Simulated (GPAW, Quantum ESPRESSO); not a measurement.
# Near-edge structure at the Si K edge of SiOs (Pm-3m), part 3 of 4

Aim: the Si K edge of SiOs (Pm-3m) by two routes, a Lanczos recursion (XSpectra) and a sum over empty bands (GPAW), to see which features are robust.

Quantum ESPRESSO 7.5 and GPAW 26.7.0; core-hole supercells, plane-wave PAW LDA.

So far. Step 8 (Spectrum with XCH, Si atom 2 (Quantum ESPRESSO)): The total-energy difference is 1844.51 eV. One term is added: -14.86 eV, since the hole is spin-paired here and a spin-polarised one costs that much less in the free atom (computed apart). The photon energy is then 1829.65 eV. The tabulated edge of the element is 1839 eV. The functional leaves an error in such absolute values: in the free atom LDA prices this hole 7.8 eV below PBE (computed apart), and PBE is itself good to a few eV.

**9. Another broadening**

Level of this step: X-ray absorption near-edge structure, plane-wave PAW LDA, one-electron final states by a Lanczos continued fraction (Quantum ESPRESSO).

The final state's lifetime shortens with energy, so measured features broaden above the edge; the saved Lanczos coefficients are redrawn with a width that grows.

Input file xspectra_plot.in:

```
&input_xspectra
   calculation='xanes_dipole', edge='K'
   prefix='x', outdir='tmp', xiabs=2, xe0=20.9601
   xonly_plot=.true., x_save_file='xanes.sav'
   xniter=3000, xcheck_conv=20, xerror=0.005
   xcoordcrys=.false., xepsilon(1)=1, xepsilon(2)=0, xepsilon(3)=0
/
&plot
   xnepoint=413, xemin=-10, xemax=45, terminator=.true., cut_occ_states=.true.
   gamma_mode='variable', gamma_energy(1)=4, gamma_energy(2)=25, gamma_value(1)=0.3, gamma_value(2)=2.5
/
&pseudos
   filecore='../Si.wfc'
/
&cut_occ
   cut_desmooth=0.1, cut_stepl=0.05, cut_stepu=0.05, cut_ierror=1e-5
/
5 5 5 0 0 0
```

On the command line:

```console
$ OMP_NUM_THREADS=1 xspectra.x -in xspectra_plot.in > xspectra_plot.out
```

Numbers of over 12 decimals in the logs are rounded to 6 here.

The program printed:

```text
     [... banner and references ...]
Reading input_file
     -------------------------------------------------------------------------

     calculation: xanes_dipole

     xonly_plot: TRUE
        => only the spectrum plot

     main plot parameters:
        cut_occ_states: TRUE
        gamma_mode:  variable
        -> first, constant up to point ( 4.00, 0.30) [eV]
        -> then, linear up to point (25.00, 2.50) [eV]
        -> finally, constant up to xemax
        xemin [eV]: -10.00
        xemax [eV]:  45.00
        xnepoint:  413
[...]
xemin [eV]: -10.00
        xemax [eV]:  45.00
        xnepoint:  413
        energy-dependent broadening parameter:
         -> first, constant up to point ( 4.00, 0.30) [eV]
         -> then, linear up to point (25.00, 2.50) [eV]
         -> finally, constant up to xemax
        Core level energy [eV]:  -1839.
         (from electron binding energy of neutral atoms in X-ray data booklet)

     Cross-section successfully written in xanes.dat

     -------------------------------------------------------------------------
                                END JOB XSpectra
     -------------------------------------------------------------------------
[key lines of the parts left out:]
Fermi level [eV]:  21.2952
```

Elapsed: 2.4 s, on 1 MPI rank of Arm Neoverse V2, shared host; peak memory 0.05 GiB.

With a Lorentzian half width 0.3 eV up to 4 eV, rising linearly to 2.5 eV at 25 eV, the maxima are 1.2 eV (1.65), 2.5 eV (1.48), 3.9 eV (1.79), 5.0 eV (1.81) and 10.0 eV (0.98).

**10. Ground state of the crystal (GPAW)**

The second program starts from its own ground state, on the same cell and functional.

Input file scf.py:

```python
import numpy as np
from ase import Atoms
from ase.parallel import parprint, paropen
from gpaw import GPAW, PW, FermiDirac, Mixer, MixerDif, setup_paths
from gpaw.test import gen
setup_paths.insert(0, '.')
gen('Si', name='nch1s', xcname='LDA', corehole=(1, 0, 0), write_xml=True)
from gpaw.mpi import world
world.barrier()

atoms = Atoms('OsSi',
    cell=[[2.937789, 0, 0],
     [0, 2.937789, 0],
     [0, 0, 2.937789]],
    scaled_positions=[[0, 0, 0],
     [0.5, 0.5, 0.5]],
    pbc=True)
atoms.calc = calc = GPAW(legacy_gpaw=True, mode=PW(500), xc='LDA', setups={1: 'nch1s'},
    kpts={'size': (8, 8, 8), 'gamma': True}, occupations=FermiDirac(0.05),
    charge=0, mixer=Mixer(0.1, 5, 50), maxiter=150,
    convergence={'density': 0.0001}, txt='scf.txt')
energy = atoms.get_potential_energy() + calc.get_reference_energy()
ef = calc.get_fermi_level()
out = dict(energy=energy, fermi=ef, forces=atoms.get_forces().tolist())
parprint(f'all-electron energy {energy:.4f} eV, Fermi level {ef:.4f} eV')
ev = np.array([[calc.get_eigenvalues(k, s) for k in range(len(calc.get_ibz_k_points()))] for s in range(calc.get_number_of_spins())])
out['homo'], out['lumo'], out['counts'] = ev[ev < ef].max(), ev[ev > ef].min(), sorted(set((ev < ef).sum((0, 2)).tolist()))
out['filled'] = (ev[:, 0] < ef).sum(1).tolist()
import json
with paropen('out.json', 'w') as f:
    json.dump(out, f)
```

On the command line:

```console
$ OMP_NUM_THREADS=1 mpirun -n 4 gpaw python scf.py
```

The program printed:

```text
Input parameters:
  convergence: {density: 0.0001}
  kpts: {gamma: True,
         size: (8, 8, 8)}
  maxiter: 150
  mixer: {backend: pulay,
          beta: 0.1,
          method: separate,
          nmaxold: 5,
          weight: 50}
  mode: {ecut: 500.0,
         name: pw}
  occupations: {fixmagmom: False,
                name: fermi-dirac,
                width: 0.05}
  setups: {1: nch1s}

Initialize ...

[...]
3s(2) :    -0.399754     1.114161
*s    :     0.600246
3p(2) :    -0.152955     1.005401
*p    :     0.847045
*d    :     0.000000
--------------------------------

Diagonalizing with gridspacing h=0.050

state   all-electron     PAW
-------------------------------
3s:      -0.399754    -0.399911
3p:      -0.152955    -0.153089
*d:                    0.032715
*f:                    0.069217
-------------------------------
all-electron energy -476535.2627 eV, Fermi level 14.1785 eV
[key lines of the parts left out:]
Converged after 13 iterations.
Dipole moment: (-0.000000, 0.000000, 0.000000) |e|*Ang
Free energy:    -19.399437
Fermi level: 14.17848
```

The mesh shows no gap, so the system is treated as a metal and the core electron is put at the Fermi level (neutral cell).

**11. Spectrum without a core hole, Si atom 2 (GPAW)**

Without a hole the spectrum is the empty density of states of the right symmetry on the absorber, weighted by matrix elements. It needs only the small cell and serves as the baseline. The data set with a hole of occupation 0 only carries the core orbital.

Input file xas.py:

```python
import numpy as np
from ase import Atoms
from ase.parallel import parprint, paropen
from gpaw import GPAW, PW, FermiDirac, Mixer, MixerDif, setup_paths
from gpaw.test import gen
setup_paths.insert(0, '.')
gen('Si', name='nch1s', xcname='LDA', corehole=(1, 0, 0), write_xml=True)
from gpaw.mpi import world
world.barrier()

atoms = Atoms('OsSi',
    cell=[[2.937789, 0, 0],
     [0, 2.937789, 0],
     [0, 0, 2.937789]],
    scaled_positions=[[0, 0, 0],
     [0.5, 0.5, 0.5]],
    pbc=True)
atoms.calc = calc = GPAW(legacy_gpaw=True, mode=PW(500), xc='LDA', setups={1: 'nch1s'},
    kpts={'size': (12, 12, 12), 'gamma': True}, occupations=FermiDirac(0.1),
    charge=0, mixer=Mixer(0.1, 5, 50), maxiter=150,
    convergence={'density': 0.0001}, txt='scf.txt')
energy = atoms.get_potential_energy() + calc.get_reference_energy()
ef = calc.get_fermi_level()
out = dict(energy=energy, fermi=ef, forces=atoms.get_forces().tolist())
parprint(f'all-electron energy {energy:.4f} eV, Fermi level {ef:.4f} eV')
ev = np.array([[calc.get_eigenvalues(k, s) for k in range(len(calc.get_ibz_k_points()))] for s in range(calc.get_number_of_spins())])
out['homo'], out['lumo'], out['counts'] = ev[ev < ef].max(), ev[ev > ef].min(), sorted(set((ev < ef).sum((0, 2)).tolist()))
out['filled'] = (ev[:, 0] < ef).sum(1).tolist()

from ase.units import Ha
from gpaw.xas import dipole_matrix_elements
nb = int(calc.get_number_of_electrons() / 2) + 23
top = nb
nscf = calc.fixed_density(kpts={'size': (10, 10, 10), 'gamma': True},
    convergence={'eigenstates': 1.0}, txt='nscf.txt')
nscf.diagonalize_full_hamiltonian(nbands=nb)
cell = atoms.cell.array
ops = [cell.T @ U.T @ np.linalg.inv(cell.T) for U in nscf.wfs.kd.symmetry.op_scc]
E = np.arange(-25, 34, 0.1)
fwhm = np.interp(E, [4, 25], [0.9, 3.5])
Y, X, zero, highest = 0, 0, 1e9, 1e9
for spin in range(nscf.get_number_of_spins()):
    wfs = nscf.wfs
    A = dipole_matrix_elements(wfs.setups[1])
    eps = np.zeros((wfs.kd.nibzkpts, nb))
    d = np.zeros((3, A.shape[1], wfs.kd.nibzkpts, nb), complex)
    for kpt in wfs.kpt_u:
        if kpt.s == spin and 1 in kpt.P_ani:
            eps[kpt.k] = kpt.eps_n * Ha
            d[:, :, kpt.k] = (kpt.weight * wfs.nspins / 2) ** 0.5 * np.inner(A, kpt.P_ani[1])
    world.sum(eps)
    world.sum(d)
    T = np.einsum('amkn,bmkn->abkn', d, d.conj()).real
    T = sum(np.einsum('ai,ijkn,bj->abkn', R, T, R) for R in ops) / len(ops)
    empty = eps > ef
    zero, highest = min(zero, eps[empty].min()), min(highest, eps[:, top - 1].min())
    lines = [(eps, T, empty)] if spin == 0 else lines + [(eps, T, empty)]
for eps, T, empty in lines:
    f = np.einsum('aakn->akn', T).reshape(3, -1)
    x = eps.ravel() - zero
    w = np.interp(x, E, fwhm) / 2.35482
    g = np.exp(-0.5 * ((E[:, None] - x) / w) ** 2) / (w * (2 * np.pi) ** 0.5)
    Y = Y + (f * empty.ravel()) @ g.T
    X = X + (f * ~empty.ravel()) @ g.T
out.update(E=E.round(2).tolist(), xas=Y.tolist(), xes=X.tolist(), zero=zero, valid=highest - zero, nk=len(eps), nb=nb)
for i in range(0, len(E), 10):
    parprint(f'{E[i]:7.2f}', *(f'{v:10.3e}' for v in Y[:, i]))
import json
with paropen('out.json', 'w') as f:
    json.dump(out, f)
```

On the command line:

```console
$ OMP_NUM_THREADS=1 mpirun -n 4 gpaw python xas.py
```

The program printed:

```text
Input parameters:
  convergence: {density: 0.0001}
  kpts: {gamma: True,
         size: (12, 12, 12)}
  maxiter: 150
  mixer: {backend: pulay,
          beta: 0.1,
          method: separate,
          nmaxold: 5,
          weight: 50}
  mode: {ecut: 500.0,
         name: pw}
  occupations: {fixmagmom: False,
                name: fermi-dirac,
                width: 0.1}
  setups: {1: nch1s}

Initialize ...

[...]
*p    :     0.847045
*d    :     0.000000
--------------------------------

Diagonalizing with gridspacing h=0.050

state   all-electron     PAW
-------------------------------
3s:      -0.399754    -0.399911
3p:      -0.152955    -0.153089
*d:                    0.032715
*f:                    0.069217
-------------------------------
all-electron energy -476535.2443 eV, Fermi level 14.0554 eV
[...]
32.00  5.486e-06  5.486e-06  5.486e-06
  33.00  5.385e-06  5.385e-06  5.385e-06
[key lines of the parts left out:]
Converged after 12 iterations.
Dipole moment: (-0.000000, -0.000000, -0.000000) |e|*Ang
Free energy:    -19.386959
Fermi level: 14.05539
```

The Si K spectrum, Si atom 2, no core hole (energy from the lowest empty level; intensity scaled to a mean of 1 over the first 20 eV):

```tsv
E (eV)	intensity
-2.0	0.00
-1.5	0.00
-1.0	0.00
-0.5	0.03
0.0	0.19
0.5	0.51
1.0	0.90
1.5	0.94
2.0	0.80
2.5	0.77
3.0	0.84
3.5	0.89
4.0	0.87
4.5	1.09
5.0	1.30
5.5	1.63
6.0	2.00
6.5	2.28
7.0	2.00
7.5	1.35
8.0	0.88
8.5	0.73
9.0	0.81
9.5	0.99
10.0	1.16
10.5	1.22
11.0	1.16
11.5	1.07
12.0	1.06
12.5	1.12
13.0	1.14
13.5	1.11
14.0	1.06
14.5	1.01
15.0	0.98
15.5	0.95
16.0	0.89
16.5	0.81
17.0	0.73
17.5	0.65
18.0	0.57
18.5	0.50
19.0	0.43
19.5	0.38
20.0	0.33
20.5	0.30
21.0	0.29
21.5	0.31
22.0	0.35
22.5	0.40
23.0	0.48
23.5	0.57
24.0	0.67
24.5	0.78
25.0	0.89
25.5	0.97
26.0	1.02
26.5	1.04
27.0	1.03
27.5	1.00
28.0	0.97
28.5	0.95
29.0	0.94
29.5	0.93
30.0	0.93
30.5	0.91
31.0	0.90
31.5	0.88
32.0	0.87
```

Main maxima below 24 eV (height): 1.3 eV (0.98), 3.3 eV (0.91), 6.5 eV (2.28), 10.5 eV (1.22) and 13.0 eV (1.14). 

The same matrix elements for filled bands give the Si K emission of Si atom 2 (ground-state approximation; energy from the lowest empty level, largest value 1):

```tsv
E (eV)	emission
-24.00	0.00
-23.25	0.00
-22.50	0.00
-21.75	0.00
-21.00	0.00
-20.25	0.00
-19.50	0.00
-18.75	0.00
-18.00	0.00
-17.25	0.00
-16.50	0.00
-15.75	0.00
-15.00	0.00
-14.25	0.00
-13.50	0.01
-12.75	0.02
-12.00	0.04
-11.25	0.07
-10.50	0.09
-9.75	0.12
-9.00	0.15
-8.25	0.29
-7.50	0.72
-6.75	0.98
-6.00	0.72
-5.25	0.81
-4.50	0.43
-3.75	0.63
-3.00	0.69
-2.25	0.37
-1.50	0.26
-0.75	0.12
0.00	0.01
0.75	0.00
1.50	0.00
2.25	0.00
3.00	0.00
```

Emission maxima: -6.8 eV (1.00), -5.4 eV (0.85) and -3.2 eV (0.72).

**12. Reference energy of the supercell (GPAW)**

Total energies of two programs can't be mixed, so the cell and mesh of GPAW's hole run get a reference energy of their own.

Edit scf.py of step 10 so:

```diff
@@ -10,11 +10,25 @@
 
-atoms = Atoms('OsSi',
-    cell=[[2.937789, 0, 0],
-     [0, 2.937789, 0],
-     [0, 0, 2.937789]],
+atoms = Atoms('Os8Si8',
+    cell=[[5.875578, 0, 0],
+     [0, 5.875578, 0],
+     [0, 0, 5.875578]],
     scaled_positions=[[0, 0, 0],
-     [0.5, 0.5, 0.5]],
+     [0, 0, 0.5],
+     [0, 0.5, 0],
+     [0.5, 0, 0],
+     [0, 0.5, 0.5],
+     [0.5, 0, 0.5],
+     [0.5, 0.5, 0],
+     [0.5, 0.5, 0.5],
+     [0.25, 0.25, 0.25],
+     [0.25, 0.25, 0.75],
+     [0.25, 0.75, 0.25],
+     [0.75, 0.25, 0.25],
+     [0.25, 0.75, 0.75],
+     [0.75, 0.25, 0.75],
+     [0.75, 0.75, 0.25],
+     [0.75, 0.75, 0.75]],
     pbc=True)
-atoms.calc = calc = GPAW(legacy_gpaw=True, mode=PW(500), xc='LDA', setups={1: 'nch1s'},
-    kpts={'size': (8, 8, 8), 'gamma': True}, occupations=FermiDirac(0.05),
+atoms.calc = calc = GPAW(legacy_gpaw=True, mode=PW(500), xc='LDA', setups={8: 'nch1s'},
+    kpts={'size': (4, 4, 4), 'gamma': True}, occupations=FermiDirac(0.1),
     charge=0, mixer=Mixer(0.1, 5, 50), maxiter=150,
```

On the command line:

```console
$ OMP_NUM_THREADS=1 mpirun -n 4 gpaw python scf.py
```

The program printed:

```text
Input parameters:
  convergence: {density: 0.0001}
  kpts: {gamma: True,
         size: (4, 4, 4)}
  maxiter: 150
  mixer: {backend: pulay,
          beta: 0.1,
          method: separate,
          nmaxold: 5,
          weight: 50}
  mode: {ecut: 500.0,
         name: pw}
  occupations: {fixmagmom: False,
                name: fermi-dirac,
                width: 0.1}
  setups: {8: nch1s}

Initialize ...

[...]
3s(2) :    -0.399754     1.114161
*s    :     0.600246
3p(2) :    -0.152955     1.005401
*p    :     0.847045
*d    :     0.000000
--------------------------------

Diagonalizing with gridspacing h=0.050

state   all-electron     PAW
-------------------------------
3s:      -0.399754    -0.399911
3p:      -0.152955    -0.153089
*d:                    0.032715
*f:                    0.069217
-------------------------------
all-electron energy -3812282.1011 eV, Fermi level 14.1456 eV
[key lines of the parts left out:]
Converged after 15 iterations.
Dipole moment: (0.000009, 0.000009, 0.000009) |e|*Ang
Free energy:   -155.227334
Fermi level: 14.14561
```

Reference energy: -3812282.101 eV with the cores included.

[end of part 3 of 4]

[Banner, clock and machine lines of the logs are left out without a mark of their own.]

[Logs are printed without paths, hosts, clocks, repeated set-up lines and the standing remarks that a program may print on its own settings, such as how far it seeks lower states.]

[Hosts, paths, dates, database ids (printed as entryN), source tags and the programs' standing remarks are cut or masked in the printed files.]

[Lists of maxima count a maximum above −3 eV only where it reaches 4 % of the highest in the window and stands out from its surroundings by 2 % of it (1.5 % where it reaches 55 %); shoulders and weaker maxima are passed over, and of the rest the first, up to two pre-edge ones and the few strongest are named.]
